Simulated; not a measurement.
# Monolayer T-MgBr2: surface electronic structure

How far below the vacuum do the levels of monolayer T-MgBr2 lie, and where along the normal do they sit?

Program: an electronic-structure code. Level of theory: DFT, PBEsol, plane-wave PAW, default files, scalar-relativistic. Results are calculated unless marked as measured.

### Step 1. Starting point

The cell holds 3 atoms: 2 Br and 1 Mg. Cell: a = 3.810 Å, b = 3.810 Å, c = 18.130 Å, α = 90.0°, β = 90.0°, γ = 120.0°. It derives from MgBr2. How the cell was made: sheets cut from a layered crystal; 1 sheet. Regions: L1, 1 atom (1 Br); L2, 1 atom (1 Mg); L3, 1 atom (1 Br). Vacuum lies along c.

### Step 2. Relaxation

The cut or typed positions aren't at rest, and spectra shift with geometry, so the relaxation comes first. A dispersion term is on.

The input, input.yaml:

```yaml
crystal:
  lattice:
    - [3.81, 0.0, 0.0]
    - [-1.905, 3.299556788, 0.0]
    - [0.0, 0.0, 18.13]
  atoms:
    - { symbol: Br, position: [0.333333333, 0.666666667, 0.586321015] }
    - { symbol: Mg, position: [0.0, 0.0, 0.5] }
    - { symbol: Br, position: [0.666666667, 0.333333333, 0.413678985] }
kpoints:
  mp_grid: { grid: [6, 6, 1] }
scf:
  occupations: { method: fermi_dirac, width: 0.02 }
  n_extra_bands: 8
hamiltonian:
  xc: pbesol
  pseudopotentials: { kind: paw }
  dispersion: d3bj
output:
  forces: true
  write_potential: true
  volumetric_format: []
relax:
  f_tol: 0.03
  max_steps: 45
  cell: { fix: [c, alpha, beta] }
```

Command:

```sh
$ dft run input.yaml --threads 2 --pin off --max-ram 4096MiB --backend cpu --events-out ev --progress --plain --runs-dir out
```

Numbers of over 12 decimals in the logs are rounded to 6 here.

What it wrote:

```text
scf.n_extra_bands = 8 over 12 filled bands (N_el = 24.0): the run solves 20 bands
Engine: dft, aarch64-unknown-linux-gnu
Pseudopotentials: kind: paw
Pseudopotential: Br, paw, valence charge 7, recommended cutoff 420 eV (normal), Br.paw
Pseudopotential: Mg, paw, valence charge 10, recommended cutoff 420 eV (normal), Mg.paw
Functional definition: PBEsol
  exchange = pbesol_x
  correlation = pbesol_c
Crystal: 3 atoms, lattice volume = 227.918 Å³
Basis set: ecut = 420 eV, 4429 PW (Γ), exchange–correlation on 54×54×250 points (8 copies of the dense FFT grid, shifted against one another)
Bands: 20, of which v1, the nominal top of the filled ones, is band 12 counted from 1 (11 counted from 0)
Symmetry: 12 space group operations
Space group: P-3m1 (ITA 164), of the structure as read, at distance tolerance 6.1e-5 Å
k-points: 7 of 36
Non-local potential: Br, projectors of the file, l = 0: 2, l = 1: 2, l = 2: 2
Non-local potential: Mg, projectors of the file, l = 0: 3, l = 1: 2, l = 2: 1
PAW form: soft (Blöchl's): semilocal exchange-correlation on the pseudo side does not see the compensation charge
PAW frozen core: Br, regenerated for the run's functional, and the local potential with it (the file was generated under x = pbe(κ = 0.804, μ = 0.219515), c = pbe(β = 0.066725))
PAW frozen core: Mg, regenerated for the run's functional, and the local potential with it (the file was generated under x = pbe(κ = 0.804, μ = 0.219515), c = pbe(β = 0.066725))
PAW one-centre angular grid: Br, 110 points (default); XC on 64 Gauss nodes
PAW one-centre angular grid: Mg, 110 points (default); XC on 64 Gauss nodes
Initial density: superposition of atomic densities (neutral atoms: chi_scale 0, normalization atom), corrected by the library's trained network
Initial wavefunctions: pseudopotential atomic-orbital guess
Functional: x = pbesol(κ = 0.804, μ = 0.123457), c = pbesol(β = 0.046)
SCF iter   1: F=—  HF=-7389.935531 eV  |F-HF|=—  |Δ(HF+E_count)|=         —  Δρ=1.26e-3  dr2=4.31e-3  ethr=1.77e-3  ⟨swp⟩=10.1  Hψ=1015  notcnv=0  defer=1
preconditioner: auto → none  [insulator: Δε(μ)=4.625 eV  Ē_g=12.608 eV  σ=0.020 eV  W_gap=1.00  n_scr=10 (ndim 8)  ℏωp=9.8 eV  f_vac=0.630  D(μ)=0.00/eV (n_scr^D=0)  ε∞_Penn≈1.6]
SCF iter   2: F=—  HF=-7389.935243 eV  |F-HF|=—  |Δ(HF+E_count)|=   2.88e-4  Δρ=4.94e-4  dr2=4.36e-4  ethr=1.80e-5  ⟨swp⟩=3.1  Hψ=326  notcnv=0  defer=25
SCF iter   3: F=—  HF=-7389.935400 eV  |F-HF|=—  |Δ(HF+E_count)|=   1.57e-4  Δρ=1.61e-4  dr2=8.49e-5  ethr=1.82e-6  ⟨swp⟩=3.6  Hψ=239  notcnv=0  defer=25
SCF iter   4: F=—  HF=-7389.935419 eV  |F-HF|=—  |Δ(HF+E_count)|=   1.89e-5  Δρ=6.66e-5  dr2=1.45e-5  ethr=3.54e-7  ⟨swp⟩=2.3  Hψ=197  notcnv=0  defer=25
SCF iter   5: F=—  HF=-7389.935422 eV  |F-HF|=—  |Δ(HF+E_count)|=   3.68e-6  Δρ=1.53e-5  dr2=3.98e-7  ethr=6.06e-8  ⟨swp⟩=2.0  Hψ=170  notcnv=0  defer=25
SCF iter   6: F=-7389.935423 eV  HF=-7389.935423 eV  |F-HF|=2.60e-8  |Δ(HF+E_count)|=   4.46e-7  Δρ=3.35e-6  dr2=1.21e-8  ethr=4.17e-10  ⟨swp⟩=11.0  Hψ=870  notcnv=0
SCF 1 converged in 6 iterations: F = -7389.935423 eV  dr2 = 1.21e-8
  greatest PAW one-centre occupation: 1.000 electrons in one spin orbital (limit 2), on the Mg atom at site 1 (counted from 0), in its partial waves of l = 0
relax step   1: F+E_penalty+E_count = -7389.93542282 eV  Δ(F+E_penalty+E_count) = +0.000e0 eV  max|allowed force component| = 3.673e-1 eV/Å  Δτ_max = 0.0000 Å  P = -0.659 GPa  Ω = 227.918 Å³  fix = [c, alpha, beta]  reactions: c -0.813 GPa  (6 SCF iters, dr2 threshold 1.00e-7 eV, accepted)
Crystal: 3 atoms, lattice volume = 227.939 Å³
Initial density: handed on by an earlier stage of this run
Initial wavefunctions: those handed on with the density
iter 1 solved again at ethr=1.25e-4 eV; its pass at ethr=3.10e-3 eV (dr2=3.01e-2 eV) is discarded
SCF iter   1: F=—  HF=-7389.949310 eV  |F-HF|=—  |Δ(HF+E_count)|=         —  Δρ=2.46e-3  dr2=3.54e-2  ethr=1.25e-4  ⟨swp⟩=2.4  Hψ=926  notcnv=0
eigensolver tolerance schedule calibrated: the retry pair's looser diagonalisation under-reported the residual by θ = 0.15 (0.11/decade); ethr = c·dr2/N_el runs at the constant in force after the calibration composes with the one it found (an armed cap, an earlier calibration), c = 8.6e-2
preconditioner: auto → none  [insulator: Δε(μ)=4.982 eV  Ē_g=12.853 eV  σ=0.020 eV  W_gap=1.00  n_scr=10 (ndim 8)  ℏωp=9.8 eV  f_vac=0.644  D(μ)=0.00/eV (n_scr^D=0)  ε∞_Penn≈1.6]
SCF iter   2: F=—  HF=-7389.941030 eV  |F-HF|=—  |Δ(HF+E_count)|=   8.28e-3  Δρ=1.14e-3  dr2=7.48e-3  ethr=1.25e-4  ⟨swp⟩=3.1  Hψ=284  notcnv=0
SCF iter   3: F=—  HF=-7389.938925 eV  |F-HF|=—  |Δ(HF+E_count)|=   2.11e-3  Δρ=5.52e-4  dr2=6.48e-4  ethr=2.69e-5  ⟨swp⟩=2.7  Hψ=245  notcnv=0
SCF iter   4: F=—  HF=-7389.938775 eV  |F-HF|=—  |Δ(HF+E_count)|=   1.50e-4  Δρ=1.02e-4  dr2=1.60e-5  ethr=2.33e-6  ⟨swp⟩=2.6  Hψ=219  notcnv=0
SCF iter   5: F=—  HF=-7389.938763 eV  |F-HF|=—  |Δ(HF+E_count)|=   1.16e-5  Δρ=1.02e-5  dr2=2.02e-7  ethr=1.08e-9  ⟨swp⟩=10.1  Hψ=994  notcnv=0
SCF iter   6: F=-7389.938763 eV  HF=-7389.938763 eV  |F-HF|=8.17e-10  |Δ(HF+E_count)|=   2.34e-8  Δρ=1.47e-6  dr2=3.95e-9  ethr=7.25e-10  ⟨swp⟩=8.0  Hψ=874  notcnv=0
SCF 2 converged in 6 iterations: F = -7389.938763 eV  dr2 = 3.95e-9
relax step   2: F+E_penalty+E_count = -7389.93876345 eV  Δ(F+E_penalty+E_count) = -3.341e-3 eV  max|allowed force component| = 3.633e-1 eV/Å  Δτ_max = 0.1220 Å  P = +0.337 GPa  Ω = 227.939 Å³  energy of the carried Pulay correction = -6.619e-7 eV  fix = [c, alpha, beta]  reactions: c +0.732 GPa  (6 SCF iters, dr2 threshold 3.00e-7 eV, accepted)
Crystal: 3 atoms, lattice volume = 225.880 Å³
Basis set: ecut = 420 eV, 4417 PW (Γ), exchange–correlation on 54×54×250 points (8 copies of the dense FFT grid, shifted against one another)
iter 1 solved again at ethr=3.76e-5 eV; its pass at ethr=3.10e-3 eV (dr2=9.02e-3 eV) is discarded
SCF iter   1: F=—  HF=-7389.964253 eV  |F-HF|=—  |Δ(HF+E_count)|=         —  Δρ=1.28e-3  dr2=8.24e-3  ethr=3.76e-5  ⟨swp⟩=3.3  Hψ=928  notcnv=0
preconditioner: auto → none  [insulator: Δε(μ)=4.865 eV  Ē_g=12.749 eV  σ=0.020 eV  W_gap=1.00  n_scr=10 (ndim 8)  ℏωp=9.9 eV  f_vac=0.635  D(μ)=0.00/eV (n_scr^D=0)  ε∞_Penn≈1.6]
SCF iter   2: F=—  HF=-7389.962365 eV  |F-HF|=—  |Δ(HF+E_count)|=   1.89e-3  Δρ=6.00e-4  dr2=1.98e-3  ethr=3.43e-5  ⟨swp⟩=3.0  Hψ=266  notcnv=0
SCF iter   3: F=—  HF=-7389.961853 eV  |F-HF|=—  |Δ(HF+E_count)|=   5.12e-4  Δρ=3.14e-4  dr2=2.36e-4  ethr=8.24e-6  ⟨swp⟩=2.1  Hψ=230  notcnv=0
SCF iter   4: F=—  HF=-7389.961793 eV  |F-HF|=—  |Δ(HF+E_count)|=   6.02e-5  Δρ=8.08e-5  dr2=1.12e-5  ethr=9.82e-7  ⟨swp⟩=2.3  Hψ=190  notcnv=0
SCF iter   5: F=—  HF=-7389.961793 eV  |F-HF|=—  |Δ(HF+E_count)|=   3.89e-7  Δρ=1.22e-5  dr2=3.70e-7  ethr=4.67e-8  ⟨swp⟩=1.9  Hψ=186  notcnv=0
SCF iter   6: F=-7389.961793 eV  HF=-7389.961793 eV  |F-HF|=5.31e-9  |Δ(HF+E_count)|=   8.62e-9  Δρ=1.80e-6  dr2=1.02e-8  ethr=1.25e-9  ⟨swp⟩=11.0  Hψ=866  notcnv=0
SCF 3 converged in 6 iterations: F = -7389.961793 eV  dr2 = 1.02e-8
relax step   3: F+E_penalty+E_count = -7389.96179256 eV  Δ(F+E_penalty+E_count) = -2.303e-2 eV  max|allowed force component| = 1.789e-2 eV/Å  Δτ_max = 0.0670 Å  P = -0.113 GPa  Ω = 225.880 Å³  energy of the carried Pulay correction = +6.327e-5 eV  fix = [c, alpha, beta]  reactions: c -0.043 GPa  (6 SCF iters, dr2 threshold 3.00e-7 eV, accepted)
[...]
relax step   4: F+E_penalty+E_count = -7389.96262989 eV  Δ(F+E_penalty+E_count) = -8.373e-4 eV  max|allowed force component| = 8.144e-3 eV/Å  Δτ_max = 0.0024 Å  P = -0.052 GPa  Ω = 224.593 Å³  energy of the carried Pulay correction = +1.035e-4 eV  fix = [c, alpha, beta]  reactions: c -0.023 GPa  (4 SCF iters, dr2 threshold 5.42e-8 eV, accepted)
[...]
relax step   5: F+E_penalty+E_count = -7389.96285387 eV  Δ(F+E_penalty+E_count) = -2.240e-4 eV  max|allowed force component| = 1.598e-4 eV/Å  Δτ_max = 0.0016 Å  P = -0.004 GPa  Ω = 223.645 Å³  energy of the carried Pulay correction = +1.333e-4 eV  fix = [c, alpha, beta]  reactions: c -0.005 GPa  (5 SCF iters, dr2 threshold 1.09e-8 eV, accepted)
Initial wavefunctions: pseudopotential atomic-orbital guess (no wavefunctions were taken with the density)
iter 1 solved again at ethr=1.37e-6 eV; its pass at ethr=3.10e-3 eV (dr2=3.28e-4 eV) is discarded
SCF iter   1: F=—  HF=-7389.962711 eV  |F-HF|=—  |Δ(HF+E_count)|=         —  Δρ=8.82e-6  dr2=2.64e-8  ethr=1.37e-6  ⟨swp⟩=4.3  Hψ=1431  notcnv=0
eigensolver tolerance schedule: the retry pair's looser diagonalisation over-reported the residual by 12428.65 of it (diagonalisation noise at an unbounded share of the residual, at the tolerance the schedule requests for it); recorded, not acted on — ethr = c·dr2/N_el stays at c = 1.0e-1
preconditioner: auto → none  [insulator: Δε(μ)=4.866 eV  Ē_g=12.779 eV  σ=0.020 eV  W_gap=1.00  n_scr=10 (ndim 8)  ℏωp=9.9 eV  f_vac=0.635  D(μ)=0.00/eV (n_scr^D=0)  ε∞_Penn≈1.6]
SCF iter   2: F=—  HF=-7389.962706 eV  |F-HF|=—  |Δ(HF+E_count)|=   5.37e-6  Δρ=3.90e-6  dr2=6.07e-9  ethr=1.10e-10  ⟨swp⟩=3.6  Hψ=317  notcnv=0
SCF iter   3: F=—  HF=-7389.962706 eV  |F-HF|=—  |Δ(HF+E_count)|=   1.81e-8  Δρ=1.39e-6  dr2=1.51e-9  ethr=2.53e-11  ⟨swp⟩=2.0  Hψ=195  notcnv=0
SCF iter   4: F=—  HF=-7389.962706 eV  |F-HF|=—  |Δ(HF+E_count)|=   1.86e-9  Δρ=3.46e-7  dr2=2.05e-10  ethr=6.29e-12  ⟨swp⟩=2.1  Hψ=181  notcnv=0
SCF iter   5: F=—  HF=-7389.962706 eV  |F-HF|=—  |Δ(HF+E_count)|=  5.46e-11  Δρ=1.38e-7  dr2=3.00e-11  ethr=1.00e-12  ⟨swp⟩=2.0  Hψ=177  notcnv=0
SCF iter   6: F=-7389.962706 eV  HF=-7389.962706 eV  |F-HF|=0.00e0  |Δ(HF+E_count)|=  1.64e-11  Δρ=3.31e-8  dr2=6.75e-13  ethr=1.00e-12  ⟨swp⟩=8.3  Hψ=607  notcnv=0
SCF 6 converged in 6 iterations: F = -7389.962706 eV  dr2 = 6.75e-13
relax step   6: F+E_penalty+E_count = -7389.96270579 eV  Δ(F+E_penalty+E_count) = +1.481e-4 eV  max|allowed force component| = 1.142e-4 eV/Å  Δτ_max = 0.0000 Å  P = -0.004 GPa  Ω = 223.645 Å³  fix = [c, alpha, beta]  reactions: c -0.005 GPa  stress off target by 3.26e-3 GPa on what of the cell is left free  SCF on the basis re-selected at this cell (its energy is not comparable with the rows above)  (6 SCF iters)
basis re-selected at this cell: Δ(F+E_penalty+E_count) = +1.481e-4 eV, ΔP = +0.001 GPa vs the last step (what re-selecting the basis moved, of the pressure what is left beyond the Pulay correction that the steps carried, after the strain that the cell walked since its last selection, with what the two solves' SCF thresholds leave and, on support functions, any second-order correction that the steps lacked; it is no m [...]
SCF converged after 6 iterations
Free energy (F): -7389.962706 eV
Harris-Foulkes:  -7389.962706 eV  (|F-HF|=0.00e0)
Internal energy: -7389.962706 eV  (E = F + TS)
E sigma→0 (E₀):  -7389.962706 eV
Fermi energy:    -1.342631 eV
--- Per-component energies (eV) ---
  E_band       = -553.402618
  E_kinetic    = 344.605761
  E_local      = -9385.501157  (includes V_loc(G=0)·N_el)
  E_nonlocal   = 237.448315
  E_hartree    = 4273.601684
  E_xc         = -552.935872
  E_vxc        = -246.386927  (∫ρ·V_xc dr)
  E_paw        = -4687.281722  (= ΣΔE_a)
  E_vpaw       = -50.771968  (= ΣTr[D̂ρ^β])
  E_aug_tail   = -0.000006  (compensation charges beyond the density's cutoff)
  E_ewald      = 2380.316618
  E_disp       = -0.459730  (pairwise vdW)
  E_core_change = 0.243403  (= ΣΔE_core)
  E_smearing   = -0.000000  (= −TS)
  E_closure    = -0.000000  (closes the sum)
  Σ components = -7389.962706   (vs F -7389.962706, Δ=0.00e0)
--- Forces (eV/Å), atoms counted from 1 ---
  atom   1  Br     0.00000000     0.00000000    -0.00011417
  atom   2  Mg    -0.00000000     0.00000000     0.00000000
  atom   3  Br     0.00000000    -0.00000000     0.00011417
  max |Σ_I F_I| component: 1.85e-17 eV/Å
--- Stress (GPa, compression-positive) ---
       -0.003260       0.000000       0.000000
        0.000000      -0.003260       0.000000
        0.000000       0.000000      -0.004790
  P = ⅓ Tr σ = -0.0038 GPa (-0.038 kbar)
--- Band table (eV; the first three rows and the last of 7) ---
  k-point 0: bands = [... 8 lower, -4.1098, -4.1098, -3.7825, -3.7825, 1.0831, 2.1926, 3.3100, 3.3221, ... 4 higher]
  k-point 1: bands = [... 8 lower, -4.5835, -4.3602, -4.2620, -3.8900, 1.9826, 3.0239, 3.5400, 3.6714, ... 4 higher]
  k-point 2: bands = [... 8 lower, -5.2888, -4.7568, -4.3340, -4.1380, 2.1046, 2.9099, 3.6920, 4.5082, ... 4 higher]
  k-point 6: bands = [... 8 lower, -6.3068, -5.6902, -4.5473, -4.5473, 2.6136, 4.2035, 4.2035, 5.8505, ... 4 higher]
--- Relaxed structure (5 steps of the walk, 5 accepted, 1 SCFs on fresh bases) ---
  F+E_penalty+E_count = -7389.96270579 eV   max|allowed force component| = 1.142e-4 eV/Å   (the final SCF, on the basis selected at the relaxed cell)
  cell:  # Å, volume = 223.6453 Å³
    - [3.774119, 0, 0]
    - [-1.887060, 3.268483, 0]
    - [0, 0, 18.13]
  atoms:
    - { symbol: Br, position: [0.333333, 0.666667, 0.583508] }
    - { symbol: Mg, position: [0, 0, 0.5] }
    - { symbol: Br, position: [0.666667, 0.333333, 0.416492] }
```

Elapsed: 6.1 s, on 2 threads of Arm Neoverse V1, shared host; peak memory 0.41 GiB; 11 s of CPU time.

The steps of the relaxation:

```tsv
step	energy less that of the first step (eV)	largest force component (eV/Å)	pressure (GPa)	volume (Å³)
1	0.0000	0.3673	-0.66	227.92
2	-0.0033	0.3633	0.34	227.94
3	-0.0264	0.0179	-0.11	225.88
4	-0.0272	0.0081	-0.05	224.59
5	-0.0274	0.0002	0.00	223.65
6*	-0.0273	0.0001	0.00	223.65
```

Relaxation steps marked * repeat the geometry before them on a plane-wave basis chosen anew for their cell, so energy and pressure can jump there.

Forces are held to the 12 operations that the run works with; a distortion that breaks them can't arise in this run.

```tsv
cell as run	before	after	change
a (Å)	3.810	3.774	-0.9 %
b (Å)	3.810	3.774	-0.9 %
```

The atoms that moved most (Å, along periodic axes as changes of fractional coordinates times the final cell, across vacuum about the mean position):

```tsv
atom	dx	dy	dz	length
Br3	0.000	0.000	0.051	0.051
Br1	0.000	0.000	-0.051	0.051
```

Final coordinates:

```xyz
3
Lattice="3.7741 0.0000 0.0000 -1.8871 3.2685 0.0000 0.0000 0.0000 18.1300" Properties=species:S:1:pos:R:3
Br    0.0000    2.1790   10.5790
Mg    0.0000    0.0000    9.0650
Br    1.8871    1.0895    7.5510
```

Numbers from this step:

- free energy: -7389.9627 eV
- Fermi energy: -1.343 eV
- symmetry operations: 12
- pressure: -0.003770 GPa
- gap on the k-mesh: 4.866 eV
- ionisation potential, upper face: 7.275 eV
- upper vacuum level less the lowest empty level (Kohn–Sham affinity): 2.409 eV
- ionisation potential, lower face: 7.275 eV

The relaxation ends with a largest force component of 1.1e-4 eV/Å.

(Continued in part 2 of 2.)

[Logs are printed without paths, hosts, clocks, repeated set-up lines and the standing remarks that a program may print on its own settings, such as how far it seeks lower states.]

[Hosts, paths, dates, database ids (printed as entryN), source tags and the programs' standing remarks are cut or masked in the printed files.]

[Maps of the electrostatic potential energy from the program leave out the sawtooth potential of an applied field or a dipole correction, so their vacuum need not be flat; work functions include it.]
